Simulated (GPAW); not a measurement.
**S K-edge XANES of K2S (Fm-3m)**

What does one-electron theory with a core hole give for the S K edge of K2S (Fm-3m)?

Program: GPAW 26.7.0. Level of theory: X-ray absorption from dipole matrix elements to empty bands, plane-wave PAW LDA. Results are calculated unless marked as measured.

### Step 1. Set-up

Symmetry: Fm-3m, No. 225, cubic system. The conventional cell has a = 7.391 Å, b = 7.391 Å, c = 7.391 Å, α = 90.00°, β = 90.00°, γ = 90.00°. Nearest to K lie 4 S at 3.20 Å. Nearest to S lie 8 K at 3.20 Å. Farther neighbours and most contacts between anions are not listed.

As a file:

```cif
data_structure
_symmetry_space_group_name_H-M 'P 1'
_symmetry_Int_Tables_number 1
_cell_length_a 5.2262
_cell_length_b 5.2262
_cell_length_c 5.2262
_cell_angle_alpha 60.000
_cell_angle_beta 60.000
_cell_angle_gamma 60.000
_cell_volume 100.94
loop_
_atom_site_label
_atom_site_type_symbol
_atom_site_fract_x
_atom_site_fract_y
_atom_site_fract_z
_atom_site_occupancy
K1 K 0.75000 0.75000 0.75000 1
K2 K 0.25000 0.25000 0.25000 1
S3 S 0.00000 0.00000 0.00000 1
```

### Step 2. Ground state of the crystal

A plain self-consistent run shows whether there is a gap, which decides the set-up of the core-hole run.

scf.py reads:

```python
import numpy as np
from ase import Atoms
from ase.parallel import parprint, paropen
from gpaw import GPAW, PW, FermiDirac, Mixer, MixerDif, setup_paths
from gpaw.test import gen
setup_paths.insert(0, '.')
gen('S', name='nch1s', xcname='LDA', corehole=(1, 0, 0), write_xml=True)
from gpaw.mpi import world
world.barrier()

atoms = Atoms('K2S',
    cell=[[0, 3.6955, 3.6955],
     [3.6955, 0, 3.6955],
     [3.6955, 3.6955, 0]],
    scaled_positions=[[0.75, 0.75, 0.75],
     [0.25, 0.25, 0.25],
     [0, 0, 0]],
    pbc=True)
atoms.calc = calc = GPAW(legacy_gpaw=True, mode=PW(430), xc='LDA', setups={2: 'nch1s'},
    kpts={'size': (6, 6, 6), 'gamma': True}, occupations=FermiDirac(0.05),
    charge=0, mixer=Mixer(0.1, 5, 50), maxiter=150,
    convergence={'density': 0.0001}, txt='scf.txt')
energy = atoms.get_potential_energy() + calc.get_reference_energy()
ef = calc.get_fermi_level()
out = dict(energy=energy, fermi=ef, forces=atoms.get_forces().tolist())
parprint(f'all-electron energy {energy:.4f} eV, Fermi level {ef:.4f} eV')
ev = np.array([[calc.get_eigenvalues(k, s) for k in range(len(calc.get_ibz_k_points()))] for s in range(calc.get_number_of_spins())])
out['homo'], out['lumo'], out['counts'] = ev[ev < ef].max(), ev[ev > ef].min(), sorted(set((ev < ef).sum((0, 2)).tolist()))
out['filled'] = (ev[:, 0] < ef).sum(1).tolist()
import json
with paropen('out.json', 'w') as f:
    json.dump(out, f)
```

On the command line:

```sh
$ OMP_NUM_THREADS=1 mpirun -n 4 gpaw python scf.py
```

Numbers of over 12 decimals in the logs are rounded to 6 here.

The program printed:

```text
Input parameters:
  convergence: {density: 0.0001}
  kpts: {gamma: True,
         size: (6, 6, 6)}
  maxiter: 150
  mixer: {backend: pulay,
          beta: 0.1,
          method: separate,
          nmaxold: 5,
          weight: 50}
  mode: {ecut: 430.0,
         name: pw}
  occupations: {fixmagmom: False,
                name: fermi-dirac,
                width: 0.05}
  setups: {2: nch1s}

Initialize ...

[... PAW data sets ...]

Reference energy: -43505.923914  # eV

Spin-paired calculation

[... convergence settings ...]
Symmetries present (total): 48
  [... symmetry matrices ...]

216 k-points: 6 x 6 x 6 Monkhorst-Pack grid + [1/12,1/12,1/12]
16 k-points in the irreducible part of the Brillouin zone
       k-points in crystal coordinates                weights
   0:     0.00000000    0.00000000    0.00000000          1/216
   1:     0.16666667    0.16666667    0.00000000          6/216
   2:     0.16666667    0.16666667    0.16666667          8/216
   3:     0.33333333    0.16666667    0.16666667         12/216
   4:     0.33333333    0.33333333   -0.33333333         12/216
   5:     0.33333333    0.33333333    0.00000000          6/216
   6:     0.33333333    0.33333333    0.16666667         24/216
   7:     0.33333333    0.33333333    0.33333333          8/216
   8:     0.50000000    0.33333333   -0.33333333         24/216
   9:     0.50000000    0.33333333   -0.16666667         12/216
          ...
  15:     0.50000000    0.50000000    0.50000000          4/216

Wave functions: Plane wave expansion
  Cutoff energy: 430.000 eV
  Number of coefficients (min, max): 2027, 2085
  Pulay-stress correction: 0.000000 eV/Ang^3 (de/decut=0.000000)
  Using FFTW library
  Wavefunction extrapolation:
    Improved wavefunction reuse through dual PAW basis

Occupation numbers: Fermi-Dirac:
  width: 0.0500  # eV

Eigensolver
   Davidson(niter=2)

Densities:
  Coarse grid: 25*25*25 grid
  Fine grid: 50*50*50 grid
  Total Charge: 0.000000

Density mixing:
  Method: separate
  Backend: pulay
  Linear mixing parameter: 0.1
  old densities: 5
  Width of damping distribution: 1.1
  Damping of long wavelength oscillations: 50

[... Hamiltonian set-up ...]
Number of atoms: 3
Number of atomic orbitals: 14
Number of bands in calculation: 14
Number of valence electrons: 24
Bands to converge: occupied

... initialized

Initializing position-dependent things.

Density initialized from atomic densities
Creating initial wave functions:
  14 bands from LCAO basis set

                        K

             K

       S

Atomic positions and initial magnetic moments

Positions:
   0 K      5.543250    5.543250    5.543250    ( 0.0000,  0.0000,  0.0000)
   1 K      1.847750    1.847750    1.847750    ( 0.0000,  0.0000,  0.0000)
   2 S      0.000000    0.000000    0.000000    ( 0.0000,  0.0000,  0.0000)

Unit cell:
           periodic     x           y           z      points  spacing
  1. axis:    yes    0.000000    3.695500    3.695500    25     0.1707
  2. axis:    yes    3.695500    0.000000    3.695500    25     0.1707
  3. axis:    yes    3.695500    3.695500    0.000000    25     0.1707

  Lengths:   5.226226   5.226226   5.226226
  Angles:   60.000000  60.000000  60.000000

Effective grid spacing dv^(1/3) = 0.1862

iter:   1   -11.965916
iter:   2   -11.433747   -1.53  -1.09
iter:   3   -10.780792   -1.21  -1.18
iter:   4   -10.737091   -1.98  -1.41
iter:   5   -10.726419   -2.43  -1.59
iter:   6   -10.735620c  -2.47  -2.24
iter:   7   -10.723228   -3.13  -2.16
iter:   8   -10.722584   -3.94  -2.61
iter:   9   -10.724352c  -3.90  -2.93
iter:  10   -10.722625c  -3.98  -2.55
iter:  11   -10.722583c  -4.69  -3.26
iter:  12   -10.722586c  -5.75  -4.30c
iter:  13   -10.722586c  -6.75  -4.52c
iter:  14   -10.722586c  -7.63c -4.67c

Converged after 14 iterations.

Dipole moment: (0.000000, 0.000000, 0.000000) |e|*Ang

Energy contributions relative to reference atoms: (reference = -43505.923914)

Kinetic:         -1.276614
Potential:       +3.264305
External:        +0.000000
XC:             -11.455948
Entropy (-ST):   -0.000000
Local:           -1.254328
SIC:             +0.000000
--------------------------
Free energy:    -10.722586
Extrapolated:   -10.722586

Showing only first 2 kpts
 Kpt  Band  Eigenvalues  Occupancy
  0    10      0.90870    2.00000
  0    11      0.90870    2.00000
  0    12      3.24000    0.00000
  0    13      8.40650    0.00000

  1    10      0.96360    2.00000
  1    11      0.96360    2.00000
  1    12      3.98641    0.00000
  1    13      8.20405    0.00000

Fermi level: 2.34564

Gap: 2.123 eV
Transition (v -> c):
  (s=0, k=12, n=11, [0.50, 0.50, 0.00]) -> (s=0, k=0, n=12, [0.00, 0.00, 0.00])
Direct/indirect transitions are different
Direct gap: 2.331 eV
Transition at: (s=0, k=0, n=11, [0.00, 0.00, 0.00])

Forces in eV/Ang:
  0 K     0.00000    0.00000    0.00000
  1 K    -0.00000    0.00000    0.00000
  2 S     0.00000   -0.00000   -0.00000
Scalar-relativistic atomic LDA calculation for S (Sulfur, Z=16)
Core hole in 1s state (1s occupation: 2.0)
450 radial gridpoints.
|------------------------------------------------|
|------------------------------------------------|
[... the atom generator's iteration count ...]

Energy contributions:
-------------------------
Kinetic:     +398.923399
XC:           -24.210329
Potential:   -772.509196
-------------------------
Total:       -397.796126

state      eigenvalue         ekin         rmax
-----------------------------------------------
1s^2.0 :   -88.078630   121.519046        0.063
2s^2.0 :    -7.745453    18.438857        0.389
2p^6.0 :    -5.751715    17.606302        0.325
3s^2.0 :    -0.634959     2.788351        1.406
3p^4.0 :    -0.261139     1.948270        1.598
-----------------------------------------------
(units: Bohr and Hartree)

Generating PAW setup
Kinetic energy of the core from tauc = 386.637961
Cutoffs:
rc(s)=1.840
rc(p)=1.850
rc(d)=1.700
rc(vbar)=1.720
rc(comp)=1.430
rc(nct)=1.850

Kinetic energy of the core states: 385.553617
Charge: 0.0
Core electrons: 10.0
Valence electrons: 6.0
Pseudo-core charge: 0.059824
Shape function alpha=4.890
Pseudo-electron charge 6.430847
state    eigenvalue         norm
--------------------------------
3s(2) :    -0.634959     1.191395
*s    :     0.365041
3p(4) :    -0.261139     0.997058
*p    :     0.738861
*d    :     0.000000
--------------------------------

Diagonalizing with gridspacing h=0.050

state   all-electron     PAW
-------------------------------
3s:      -0.634959    -0.635587
3p:      -0.261139    -0.261554
*d:                    0.043150
*f:                    0.074695
-------------------------------
all-electron energy -43516.6465 eV, Fermi level 2.3456 eV
```

The job ended after 3.9 s (4 MPI ranks of Arm Neoverse V2, shared host; peak memory 0.17 GiB).

The mesh shows a gap of 2.12 eV, so the hole is first treated in a charged cell, without the excited electron.

### Step 3. Spectrum without a core hole, S atom 3

This cheap baseline ignores the attraction of the hole: it shows the absorber's empty states as they are in the ground state. The data set with a hole of occupation 0 only carries the core orbital.

The absorber has 8 K at 3.20 Å (cubic, site symmetry m-3m).

xas.py reads:

```python
import numpy as np
from ase import Atoms
from ase.parallel import parprint, paropen
from gpaw import GPAW, PW, FermiDirac, Mixer, MixerDif, setup_paths
from gpaw.test import gen
setup_paths.insert(0, '.')
gen('S', name='nch1s', xcname='LDA', corehole=(1, 0, 0), write_xml=True)
from gpaw.mpi import world
world.barrier()

atoms = Atoms('K2S',
    cell=[[0, 3.6955, 3.6955],
     [3.6955, 0, 3.6955],
     [3.6955, 3.6955, 0]],
    scaled_positions=[[0.75, 0.75, 0.75],
     [0.25, 0.25, 0.25],
     [0, 0, 0]],
    pbc=True)
atoms.calc = calc = GPAW(legacy_gpaw=True, mode=PW(430), xc='LDA', setups={2: 'nch1s'},
    kpts={'size': (6, 6, 6), 'gamma': True}, occupations=FermiDirac(0.02),
    charge=0, mixer=Mixer(0.1, 5, 50), maxiter=150,
    convergence={'density': 0.0001}, txt='scf.txt')
energy = atoms.get_potential_energy() + calc.get_reference_energy()
ef = calc.get_fermi_level()
out = dict(energy=energy, fermi=ef, forces=atoms.get_forces().tolist())
parprint(f'all-electron energy {energy:.4f} eV, Fermi level {ef:.4f} eV')
ev = np.array([[calc.get_eigenvalues(k, s) for k in range(len(calc.get_ibz_k_points()))] for s in range(calc.get_number_of_spins())])
out['homo'], out['lumo'], out['counts'] = ev[ev < ef].max(), ev[ev > ef].min(), sorted(set((ev < ef).sum((0, 2)).tolist()))
out['filled'] = (ev[:, 0] < ef).sum(1).tolist()

from ase.units import Ha
from gpaw.xas import dipole_matrix_elements
nb = int(calc.get_number_of_electrons() / 2) + 63
top, nb = nb, nb + 8 + nb // 12
nscf = calc.fixed_density(kpts={'size': (5, 5, 5), 'gamma': True}, nbands=nb,
    convergence={'bands': top, 'eigenstates': 1e-5}, maxiter=60, txt='nscf.txt')
cell = atoms.cell.array
ops = [cell.T @ U.T @ np.linalg.inv(cell.T) for U in nscf.wfs.kd.symmetry.op_scc]
filled = [12]  # bands filled in the ground state, by spin
E = np.arange(-25, 34, 0.1)
fwhm = np.interp(E, [4, 25], [0.9, 3.5])
Y, X, zero, highest = 0, 0, 1e9, 1e9
for spin in range(nscf.get_number_of_spins()):
    wfs = nscf.wfs
    A = dipole_matrix_elements(wfs.setups[2])
    eps = np.zeros((wfs.kd.nibzkpts, nb))
    d = np.zeros((3, A.shape[1], wfs.kd.nibzkpts, nb), complex)
    for kpt in wfs.kpt_u:
        if kpt.s == spin and 2 in kpt.P_ani:
            eps[kpt.k] = kpt.eps_n * Ha
            d[:, :, kpt.k] = (kpt.weight * wfs.nspins / 2) ** 0.5 * np.inner(A, kpt.P_ani[2])
    world.sum(eps)
    world.sum(d)
    T = np.einsum('amkn,bmkn->abkn', d, d.conj()).real
    T = sum(np.einsum('ai,ijkn,bj->abkn', R, T, R) for R in ops) / len(ops)
    empty = np.ones_like(eps, bool) & (np.arange(nb) >= filled[spin])
    zero, highest = min(zero, eps[empty].min()), min(highest, eps[:, top - 1].min())
    lines = [(eps, T, empty)] if spin == 0 else lines + [(eps, T, empty)]
for eps, T, empty in lines:
    f = np.einsum('aakn->akn', T).reshape(3, -1)
    x = eps.ravel() - zero
    w = np.interp(x, E, fwhm) / 2.35482
    g = np.exp(-0.5 * ((E[:, None] - x) / w) ** 2) / (w * (2 * np.pi) ** 0.5)
    Y = Y + (f * empty.ravel()) @ g.T
    X = X + (f * ~empty.ravel()) @ g.T
out.update(E=E.round(2).tolist(), xas=Y.tolist(), xes=X.tolist(), zero=zero, valid=highest - zero, nk=len(eps), nb=nb)
for i in range(0, len(E), 10):
    parprint(f'{E[i]:7.2f}', *(f'{v:10.3e}' for v in Y[:, i]))
import json
with paropen('out.json', 'w') as f:
    json.dump(out, f)
```

On the command line:

```sh
$ OMP_NUM_THREADS=1 mpirun -n 4 gpaw python xas.py
```

The program printed:

```text
Input parameters:
  convergence: {density: 0.0001}
  kpts: {gamma: True,
         size: (6, 6, 6)}
  maxiter: 150
  mixer: {backend: pulay,
          beta: 0.1,
          method: separate,
          nmaxold: 5,
          weight: 50}
  mode: {ecut: 430.0,
         name: pw}
  occupations: {fixmagmom: False,
                name: fermi-dirac,
                width: 0.02}
  setups: {2: nch1s}

Initialize ...

[...]
*p    :     0.738861
*d    :     0.000000
--------------------------------

Diagonalizing with gridspacing h=0.050

state   all-electron     PAW
-------------------------------
3s:      -0.634959    -0.635587
3p:      -0.261139    -0.261554
*d:                    0.043150
*f:                    0.074695
-------------------------------
all-electron energy -43516.6465 eV, Fermi level 1.6825 eV
[...]
32.00  1.967e-06  1.967e-06  1.967e-06
  33.00  1.835e-06  1.835e-06  1.835e-06
[key lines of the parts left out:]
Converged after 14 iterations.
Dipole moment: (0.000000, -0.000000, -0.000000) |e|*Ang
Free energy:    -10.722586
Fermi level: 1.68254
```

Elapsed: 11 s, on 4 MPI ranks; peak memory 0.19 GiB; 42 s of CPU time.

The S K spectrum, S atom 3, no core hole (energy from the lowest empty level; intensity scaled to a mean of 1 over the first 20 eV):

```
E (eV)  intensity
  -2.0       0.00
  -1.5       0.00
  -1.0       0.00
  -0.5       0.00
   0.0       0.01
   0.5       0.12
   1.0       0.41
   1.5       0.94
   2.0       0.77
   2.5       0.37
   3.0       0.83
   3.5       1.39
   4.0       1.21
   4.5       0.86
   5.0       1.11
   5.5       1.23
   6.0       1.20
   6.5       1.52
   7.0       2.27
   7.5       2.73
   8.0       2.20
   8.5       1.28
   9.0       0.85
   9.5       0.90
  10.0       0.95
  10.5       0.87
  11.0       0.85
  11.5       0.93
  12.0       0.95
  12.5       0.84
  13.0       0.69
  13.5       0.60
  14.0       0.58
  14.5       0.59
  15.0       0.60
  15.5       0.63
  16.0       0.68
  16.5       0.76
  17.0       0.86
  17.5       0.96
  18.0       1.07
  18.5       1.18
  19.0       1.25
  19.5       1.26
  20.0       1.21
  20.5       1.14
  21.0       1.06
  21.5       1.01
  22.0       0.99
  22.5       0.99
  23.0       0.99
  23.5       0.98
  24.0       0.97
  24.5       0.94
  25.0       0.92
  25.5       0.90
  26.0       0.90
  26.5       0.91
  27.0       0.94
  27.5       0.97
  28.0       1.00
  28.5       1.00
  29.0       0.98
  29.5       0.94
  30.0       0.89
  30.5       0.82
  31.0       0.76
  31.5       0.70
```

Main maxima below 24 eV (height): 1.7 eV (1.01), 3.6 eV (1.43), 7.5 eV (2.73), 9.9 eV (0.95), 11.8 eV (0.96) and 19.3 eV (1.26). A K edge sees empty p states on the absorber.

The same matrix elements for filled bands give the S K emission of S atom 3 (ground-state approximation; energy from the lowest empty level, largest value 1):

```
E (eV)  emission
-24.00      0.00
-23.25      0.00
-22.50      0.00
-21.75      0.00
-21.00      0.00
-20.25      0.00
-19.50      0.00
-18.75      0.00
-18.00      0.00
-17.25      0.00
-16.50      0.00
-15.75      0.00
-15.00      0.00
-14.25      0.00
-13.50      0.00
-12.75      0.00
-12.00      0.00
-11.25      0.00
-10.50      0.00
 -9.75      0.00
 -9.00      0.00
 -8.25      0.00
 -7.50      0.00
 -6.75      0.00
 -6.00      0.00
 -5.25      0.00
 -4.50      0.00
 -3.75      0.01
 -3.00      0.38
 -2.25      0.97
 -1.50      0.15
 -0.75      0.00
  0.00      0.00
  0.75      0.00
  1.50      0.00
  2.25      0.00
  3.00      0.00
```

Emission maxima: -2.4 eV (1.00).

### Step 4. Reference energy of the supercell

The photon energy needs a difference of total energies, so the cell and mesh of the coming hole run are first run without a hole.

scf.py, as its differences from that of step 2:

```diff
@@ -10,12 +10,21 @@
 
-atoms = Atoms('K2S',
-    cell=[[0, 3.6955, 3.6955],
-     [3.6955, 0, 3.6955],
-     [3.6955, 3.6955, 0]],
-    scaled_positions=[[0.75, 0.75, 0.75],
+atoms = Atoms('K8S4',
+    cell=[[-7.391, 0, 0],
+     [0, 0, 7.391],
+     [0, 7.391, 0]],
+    scaled_positions=[[0.25, 0.75, 0.75],
      [0.25, 0.25, 0.25],
-     [0, 0, 0]],
+     [0.75, 0.75, 0.25],
+     [0.75, 0.25, 0.75],
+     [0.75, 0.25, 0.25],
+     [0.75, 0.75, 0.75],
+     [0.25, 0.25, 0.75],
+     [0.25, 0.75, 0.25],
+     [0, 0, 0],
+     [0, 0.5, 0.5],
+     [0.5, 0, 0.5],
+     [0.5, 0.5, 0]],
     pbc=True)
-atoms.calc = calc = GPAW(legacy_gpaw=True, mode=PW(430), xc='LDA', setups={2: 'nch1s'},
-    kpts={'size': (6, 6, 6), 'gamma': True}, occupations=FermiDirac(0.05),
+atoms.calc = calc = GPAW(legacy_gpaw=True, mode=PW(430), xc='LDA', setups={8: 'nch1s'},
+    kpts={'size': (3, 3, 3), 'gamma': True}, occupations=FermiDirac(0.02),
     charge=0, mixer=Mixer(0.1, 5, 50), maxiter=150,
```

On the command line:

```sh
$ OMP_NUM_THREADS=1 mpirun -n 4 gpaw python scf.py
```

The program printed:

```text
Input parameters:
  convergence: {density: 0.0001}
  kpts: {gamma: True,
         size: (3, 3, 3)}
  maxiter: 150
  mixer: {backend: pulay,
          beta: 0.1,
          method: separate,
          nmaxold: 5,
          weight: 50}
  mode: {ecut: 430.0,
         name: pw}
  occupations: {fixmagmom: False,
                name: fermi-dirac,
                width: 0.02}
  setups: {8: nch1s}

Initialize ...

[...]
3s(2) :    -0.634959     1.191395
*s    :     0.365041
3p(4) :    -0.261139     0.997058
*p    :     0.738861
*d    :     0.000000
--------------------------------

Diagonalizing with gridspacing h=0.050

state   all-electron     PAW
-------------------------------
3s:      -0.634959    -0.635587
3p:      -0.261139    -0.261554
*d:                    0.043150
*f:                    0.074695
-------------------------------
all-electron energy -174066.5856 eV, Fermi level 1.8576 eV
[key lines of the parts left out:]
Converged after 14 iterations.
Dipole moment: (0.000000, -0.000000, -0.000000) |e|*Ang
Free energy:    -42.889973
Fermi level: 1.85757
```

Run time: 12 s. Hardware: 4 MPI ranks; peak memory 0.28 GiB; 48 s of CPU time.

Reference energy: -174066.586 eV with the cores included.

(Part 1 of 3 ends here.)

[Banner, clock and machine lines of the logs are left out without a mark of their own.]

[Logs are printed without paths, hosts, clocks, repeated set-up lines and the standing remarks that a program may print on its own settings, such as how far it seeks lower states.]

[Hosts, paths, dates, database ids (printed as entryN), source tags and the programs' standing remarks are cut or masked in the printed files.]

[Lists of maxima count a maximum above −3 eV only where it reaches 4 % of the highest in the window and stands out from its surroundings by 2 % of it (1.5 % where it reaches 55 %); shoulders and weaker maxima are passed over, and of the rest the first, up to two pre-edge ones and the few strongest are named.]
